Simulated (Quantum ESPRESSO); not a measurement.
# AlAs (F-43m): converging a phonon run, part 7 of 8

Wanted: convergence of the phonon frequencies of AlAs (F-43m).

Quantum ESPRESSO 7.5; DFT LDA, scalar-relativistic, plane waves, PseudoDojo norm-conserving pseudopotentials.

So far. Step 44 (The series together: ecutrho/ecutwfc): The optical modes lie up to 0.0 cm⁻¹ from the reference run of the series, and 0.00 cm⁻¹ in the run next to it. These are the frequencies of ph.x before the sum rule. Step 52 (Zone-centre response, conv_thr 1e-10 Ry): The highest optical mode without the LO-TO term lies at 358.9 cm⁻¹; 23 response iterations. The relaxed cell has a = 5.624 Å (conventional setting).

### Step 53. Self-consistent run for the response, conv_thr 1e-12 Ry

scf.in

```
 &control
    calculation='scf',
    prefix='x',
    outdir='./tmp',
    pseudo_dir='./pseudo',
    tprnfor=.true.,
    tstress=.true.,
 /
 &system
    ibrav=2,
    celldm(1)=10.62802548,
    nat=2,
    ntyp=2,
    ecutwfc=80.0,
    occupations='fixed',
    nbnd=11,
 /
 &electrons
    conv_thr=1.0d-12,
    mixing_beta=0.7,
    electron_maxstep=100,
 /
ATOMIC_SPECIES
 Al     26.9815  Al.upf
 As     74.9216  As.upf
ATOMIC_POSITIONS crystal
 Al     0.000000000   0.000000000   0.000000000
 As     0.250000000   0.250000000   0.250000000
K_POINTS automatic
 12 12 12 0 0 0
```

The run is started by

```bash
OMP_NUM_THREADS=1 mpirun -n 4 pw.x -nk 4 -in scf.in > scf.out
```

Output:

```text
[banners, grids, parts of the stress and lines that vanish by symmetry left out]
[banner, memory and clock lines left out]
Program PWSCF v.7.5

[...]
kinetic-energy cutoff     =      80.0000  Ry
     charge density cutoff     =     320.0000  Ry
     scf convergence threshold =      1.0E-12
[...]
Exchange-correlation= SLA  PW   NOGX NOGC
                           (   1   4   0   0   0   0   0)
[...]
24 Sym. Ops. (no inversion) found
[...]
number of k points=    72
[...]
End of self-consistent calculation
[...]
highest occupied, lowest unoccupied level (ev):     6.4629    7.7857
!    total energy              =    -216.74449647 Ry
[...]
convergence has been achieved in  11 iterations
[...]
atom    1 type  1   force =     0.00000000   -0.00000000    0.00000000
     atom    2 type  2   force =     0.00000000    0.00000000    0.00000000
     Total force =     0.000000     Total SCF correction =     0.000000
[...]
total   stress  (Ry/bohr**3)                   (kbar)     P=       -1.19
[...]
XML data file, charge density, pseudopotentials, collected wavefunctions
```

Elapsed: 18 s, on 4 MPI ranks of Arm Neoverse V1, shared host.

### Step 54. Zone-centre response, conv_thr 1e-12 Ry

It starts from a fresh copy of the ground state of step 53.

ph.in

```
phonons
 &inputph
    prefix='x',
    outdir='./tmp',
    fildyn='s.dyn',
    tr2_ph=1.0d-18,
    epsil=.true.,
 /
0.000000000000 0.000000000000 0.000000000000
```

The run is started by

```bash
OMP_NUM_THREADS=1 mpirun -n 4 ph.x -nk 4 -in ph.in > ph.out
```

Output:

```text
[banners, grids, parts of the stress and lines that vanish by symmetry left out]
[banner, memory and clock lines left out]
Program PHONON v.7.5

[...]
Exchange-correlation= PW
                           (   1   4   0   0   0   0   0)
[...]
kinetic-energy cut-off    =      80.0000  Ry
     charge density cut-off    =     320.0000  Ry
     convergence threshold     =      1.0E-18
[...]
Exchange-correlation= PW
                           (   1   4   0   0   0   0   0)
[...]
q = (   0.0000000   0.0000000   0.0000000 )
     25 Sym.Ops. (with q -> -q+G )
     G cutoff =  915.5781  (  29003 G-vectors)     FFT grid: ( 45, 45, 45)
     number of k points=    72
[...]
Mode symmetry, T_d (-43m)  point group:
[...]
Dielectric constant
[...]
End of electric fields calculation
          Dielectric constant in cartesian axis
          (       9.454206415       0.000000000      -0.000000000 )
[...]
Ey  (       -0.00000        2.13013        0.00000 )
      Ez  (       -0.00000        0.00000        2.13013 )
           atom    2  As    Mean Z*:       -2.13690
      Ex  (       -2.13690        0.00000        0.00000 )
      Ey  (        0.00000       -2.13690        0.00000 )
      Ez  (        0.00000        0.00000       -2.13690 )
          Effective charges Sum: Mean:       -0.00678
[...]
Effective charges (d Force / dE) in cartesian axis with asr applied:
           atom    1  Al    Mean Z*:        2.13352
[...]
atom    2  As    Mean Z*:       -2.13352
[...]
q = (    0.000000000   0.000000000   0.000000000 )
[...]
freq (    1) =       0.122172 [THz] =       4.075206 [cm-1]
     freq (    2) =       0.122172 [THz] =       4.075206 [cm-1]
     freq (    3) =       0.122172 [THz] =       4.075206 [cm-1]
     freq (    4) =      10.759874 [THz] =     358.910768 [cm-1]
     freq (    5) =      10.759874 [THz] =     358.910768 [cm-1]
     freq (    6) =      10.759874 [THz] =     358.910768 [cm-1]
[...]
Mode symmetry, T_d (-43m)  point group:
     freq (   1-   3) =          4.1  [cm-1]   --> T_2  G_15 P_4   I+R
     freq (   4-   6) =        358.9  [cm-1]   --> T_2  G_15 P_4   I+R
```

Wall time 6.7 min (4 MPI ranks).

The highest optical mode without the LO-TO term lies at 358.9 cm⁻¹, +0.1 from the run before; 23 response iterations.

### Step 55. Zone-centre response, tr2_ph 1e-08

tr2_ph bounds the squared change of the induced potential; errors in the frequencies go with its root.

It starts from a fresh copy of the ground state of step 53.

Changes to ph.in since step 54:

```diff
@@ -5,3 +5,3 @@
     fildyn='s.dyn',
-    tr2_ph=1.0d-18,
+    tr2_ph=1.0d-08,
     epsil=.true.,
```

Output:

```text
[banners, grids, parts of the stress and lines that vanish by symmetry left out]
[banner, memory and clock lines left out]
Program PHONON v.7.5

[...]
Exchange-correlation= PW
                           (   1   4   0   0   0   0   0)
[...]
kinetic-energy cut-off    =      80.0000  Ry
     charge density cut-off    =     320.0000  Ry
     convergence threshold     =      1.0E-08
[...]
Exchange-correlation= PW
                           (   1   4   0   0   0   0   0)
[...]
q = (   0.0000000   0.0000000   0.0000000 )
     25 Sym.Ops. (with q -> -q+G )
     G cutoff =  915.5781  (  29003 G-vectors)     FFT grid: ( 45, 45, 45)
     number of k points=    72
[...]
Mode symmetry, T_d (-43m)  point group:
[...]
Dielectric constant
[...]
End of electric fields calculation
          Dielectric constant in cartesian axis
          (       9.369753452      -0.000000000      -0.000000000 )
[...]
Ey  (       -0.00000        2.05113        0.00000 )
      Ez  (       -0.00000        0.00000        2.05113 )
           atom    2  As    Mean Z*:        9.30392
      Ex  (        9.30392        0.00000        0.00000 )
      Ey  (        0.00000        9.30392        0.00000 )
      Ez  (        0.00000        0.00000        9.30392 )
          Effective charges Sum: Mean:       11.35505
[...]
Effective charges (d Force / dE) in cartesian axis with asr applied:
           atom    1  Al    Mean Z*:       -3.62640
[...]
atom    2  As    Mean Z*:        3.62640
[...]
q = (    0.000000000   0.000000000   0.000000000 )
[...]
freq (    1) =     -17.819059 [THz] =    -594.379830 [cm-1]
     freq (    2) =     -17.819059 [THz] =    -594.379830 [cm-1]
     freq (    3) =     -17.819059 [THz] =    -594.379830 [cm-1]
     freq (    4) =       8.780979 [THz] =     292.901946 [cm-1]
     freq (    5) =       8.780979 [THz] =     292.901946 [cm-1]
     freq (    6) =       8.780979 [THz] =     292.901946 [cm-1]
[...]
Mode symmetry, T_d (-43m)  point group:
     freq (   1-   3) =       -594.4  [cm-1]   --> T_2  G_15 P_4   I+R
     freq (   4-   6) =        292.9  [cm-1]   --> T_2  G_15 P_4   I+R
```

It took 1.9 min on 4 MPI ranks; 7.6 min of CPU time.

### Step 56. Zone-centre response, tr2_ph 1e-10

It starts from a fresh copy of the ground state of step 53.

Changes to ph.in since step 55:

```diff
@@ -5,3 +5,3 @@
     fildyn='s.dyn',
-    tr2_ph=1.0d-08,
+    tr2_ph=1.0d-10,
     epsil=.true.,
```

Output:

```text
[banners, grids, parts of the stress and lines that vanish by symmetry left out]
[banner, memory and clock lines left out]
Program PHONON v.7.5

[...]
Exchange-correlation= PW
                           (   1   4   0   0   0   0   0)
[...]
kinetic-energy cut-off    =      80.0000  Ry
     charge density cut-off    =     320.0000  Ry
     convergence threshold     =      1.0E-10
[...]
Exchange-correlation= PW
                           (   1   4   0   0   0   0   0)
[...]
q = (   0.0000000   0.0000000   0.0000000 )
     25 Sym.Ops. (with q -> -q+G )
     G cutoff =  915.5781  (  29003 G-vectors)     FFT grid: ( 45, 45, 45)
     number of k points=    72
[...]
Mode symmetry, T_d (-43m)  point group:
[...]
Dielectric constant
[...]
End of electric fields calculation
          Dielectric constant in cartesian axis
          (       9.453614831       0.000000000       0.000000000 )
          (       0.000000000       9.453614831       0.000000000 )
          (       0.000000000       0.000000000       9.453614831 )
          Effective charges (d Force / dE) in cartesian axis without acoustic sum rule applied (asr)
           atom    1  Al    Mean Z*:        2.12785
      Ex  (        2.12785        0.00000        0.00000 )
      Ey  (       -0.00000        2.12785        0.00000 )
      Ez  (        0.00000        0.00000        2.12785 )
           atom    2  As    Mean Z*:       -1.97568
      Ex  (       -1.97568        0.00000       -0.00000 )
      Ey  (        0.00000       -1.97568       -0.00000 )
      Ez  (        0.00000       -0.00000       -1.97568 )
          Effective charges Sum: Mean:        0.15218
[...]
Effective charges (d Force / dE) in cartesian axis with asr applied:
           atom    1  Al    Mean Z*:        2.05177
[...]
atom    2  As    Mean Z*:       -2.05177
[...]
Representation #   1 modes #   1   2   3
[...]
iter #   2   av.it.:  15.9
      thresh= 2.083E-04 alpha_mix =  0.700 |ddv_scf|^2 =  1.072E-06
```

Run time: 2.1 min. Hardware: 4 MPI ranks.

The run was cut off at its time limit.

### Step 57. Zone-centre response, tr2_ph 1e-12

It starts from a fresh copy of the ground state of step 53.

Changes to ph.in since step 56:

```diff
@@ -5,3 +5,3 @@
     fildyn='s.dyn',
-    tr2_ph=1.0d-10,
+    tr2_ph=1.0d-12,
     epsil=.true.,
```

Output:

```text
[banners, grids, parts of the stress and lines that vanish by symmetry left out]
[banner, memory and clock lines left out]
Program PHONON v.7.5

[...]
Exchange-correlation= PW
                           (   1   4   0   0   0   0   0)
[...]
kinetic-energy cut-off    =      80.0000  Ry
     charge density cut-off    =     320.0000  Ry
     convergence threshold     =      1.0E-12
[...]
Exchange-correlation= PW
                           (   1   4   0   0   0   0   0)
[...]
q = (   0.0000000   0.0000000   0.0000000 )
     25 Sym.Ops. (with q -> -q+G )
     G cutoff =  915.5781  (  29003 G-vectors)     FFT grid: ( 45, 45, 45)
     number of k points=    72
[...]
Mode symmetry, T_d (-43m)  point group:
[...]
Dielectric constant
[...]
End of electric fields calculation
          Dielectric constant in cartesian axis
          (       9.454000714       0.000000000       0.000000000 )
          (      -0.000000000       9.454000714       0.000000000 )
          (       0.000000000       0.000000000       9.454000714 )
          Effective charges (d Force / dE) in cartesian axis without acoustic sum rule applied (asr)
           atom    1  Al    Mean Z*:        2.13023
      Ex  (        2.13023       -0.00000       -0.00000 )
      Ey  (       -0.00000        2.13023       -0.00000 )
      Ez  (       -0.00000        0.00000        2.13023 )
           atom    2  As    Mean Z*:       -2.14080
      Ex  (       -2.14080       -0.00000       -0.00000 )
      Ey  (       -0.00000       -2.14080        0.00000 )
      Ez  (       -0.00000        0.00000       -2.14080 )
          Effective charges Sum: Mean:       -0.01057
[...]
Effective charges (d Force / dE) in cartesian axis with asr applied:
           atom    1  Al    Mean Z*:        2.13551
[...]
atom    2  As    Mean Z*:       -2.13551
[...]
Representation #   1 modes #   1   2   3
[...]
iter #   1   av.it.:  10.8
      thresh= 1.000E-02 alpha_mix =  0.700 |ddv_scf|^2 =  4.338E-06
```

It took 2.2 min on 4 MPI ranks.

The run was cut off at its time limit.

### Step 58. Linear response at Γ, tr2_ph 1e-14

It starts from a fresh copy of the ground state of step 53.

Changes to ph.in since step 57:

```diff
@@ -5,3 +5,3 @@
     fildyn='s.dyn',
-    tr2_ph=1.0d-12,
+    tr2_ph=1.0d-14,
     epsil=.true.,
```

Output:

```text
[banners, grids, parts of the stress and lines that vanish by symmetry left out]
[banner, memory and clock lines left out]
Program PHONON v.7.5

[...]
Exchange-correlation= PW
                           (   1   4   0   0   0   0   0)
[...]
kinetic-energy cut-off    =      80.0000  Ry
     charge density cut-off    =     320.0000  Ry
     convergence threshold     =      1.0E-14
[...]
Exchange-correlation= PW
                           (   1   4   0   0   0   0   0)
[...]
q = (   0.0000000   0.0000000   0.0000000 )
     25 Sym.Ops. (with q -> -q+G )
     G cutoff =  915.5781  (  29003 G-vectors)     FFT grid: ( 45, 45, 45)
     number of k points=    72
[...]
Mode symmetry, T_d (-43m)  point group:
[...]
Dielectric constant
[...]
End of electric fields calculation
          Dielectric constant in cartesian axis
          (       9.454175773       0.000000000      -0.000000000 )
          (      -0.000000000       9.454175773       0.000000000 )
          (      -0.000000000       0.000000000       9.454175773 )
          Effective charges (d Force / dE) in cartesian axis without acoustic sum rule applied (asr)
           atom    1  Al    Mean Z*:        2.13015
      Ex  (        2.13015        0.00000        0.00000 )
      Ey  (        0.00000        2.13015        0.00000 )
      Ez  (        0.00000        0.00000        2.13015 )
           atom    2  As    Mean Z*:       -2.13884
      Ex  (       -2.13884        0.00000        0.00000 )
      Ey  (        0.00000       -2.13884       -0.00000 )
      Ez  (       -0.00000       -0.00000       -2.13884 )
          Effective charges Sum: Mean:       -0.00869
[...]
Effective charges (d Force / dE) in cartesian axis with asr applied:
           atom    1  Al    Mean Z*:        2.13449
[...]
atom    2  As    Mean Z*:       -2.13449
[...]
Representation #   1 modes #   1   2   3

     Self-consistent Calculation
```

Wall time 2.3 min (4 MPI ranks).

The run was cut off at its time limit.

### Step 59. Zone-centre response, tr2_ph 1e-16

It starts from a fresh copy of the ground state of step 53.

Changes to ph.in since step 58:

```diff
@@ -5,3 +5,3 @@
     fildyn='s.dyn',
-    tr2_ph=1.0d-14,
+    tr2_ph=1.0d-16,
     epsil=.true.,
```

Output:

```text
[banners, grids, parts of the stress and lines that vanish by symmetry left out]
[banner, memory and clock lines left out]
Program PHONON v.7.5

[...]
Exchange-correlation= PW
                           (   1   4   0   0   0   0   0)
[...]
kinetic-energy cut-off    =      80.0000  Ry
     charge density cut-off    =     320.0000  Ry
     convergence threshold     =      1.0E-16
[...]
Exchange-correlation= PW
                           (   1   4   0   0   0   0   0)
[...]
q = (   0.0000000   0.0000000   0.0000000 )
     25 Sym.Ops. (with q -> -q+G )
     G cutoff =  915.5781  (  29003 G-vectors)     FFT grid: ( 45, 45, 45)
     number of k points=    72
[...]
Mode symmetry, T_d (-43m)  point group:
[...]
Dielectric constant
[...]
End of electric fields calculation
          Dielectric constant in cartesian axis
          (       9.454205377      -0.000000000       0.000000000 )
          (      -0.000000000       9.454205377       0.000000000 )
          (       0.000000000       0.000000000       9.454205377 )
          Effective charges (d Force / dE) in cartesian axis without acoustic sum rule applied (asr)
           atom    1  Al    Mean Z*:        2.13013
      Ex  (        2.13013       -0.00000       -0.00000 )
      Ey  (        0.00000        2.13013       -0.00000 )
      Ez  (        0.00000       -0.00000        2.13013 )
           atom    2  As    Mean Z*:       -2.13702
      Ex  (       -2.13702        0.00000        0.00000 )
      Ey  (        0.00000       -2.13702        0.00000 )
      Ez  (       -0.00000        0.00000       -2.13702 )
          Effective charges Sum: Mean:       -0.00689
[...]
Effective charges (d Force / dE) in cartesian axis with asr applied:
           atom    1  Al    Mean Z*:        2.13358
[...]
atom    2  As    Mean Z*:       -2.13358
[...]
Representation #   1 modes #   1   2   3

     Self-consistent Calculation
```

It took 2.5 min on 4 MPI ranks.

The run was cut off at its time limit.

(Part 7 of 8 ends here.)

[Host names and launcher messages were left out of these logs when they were recorded.]

[Logs are printed without paths, hosts, clocks, repeated set-up lines and the standing remarks that a program may print on its own settings, such as how far it seeks lower states.]

[Hosts, paths, dates, database ids (printed as entryN), source tags and the programs' standing remarks are cut or masked in the printed files.]
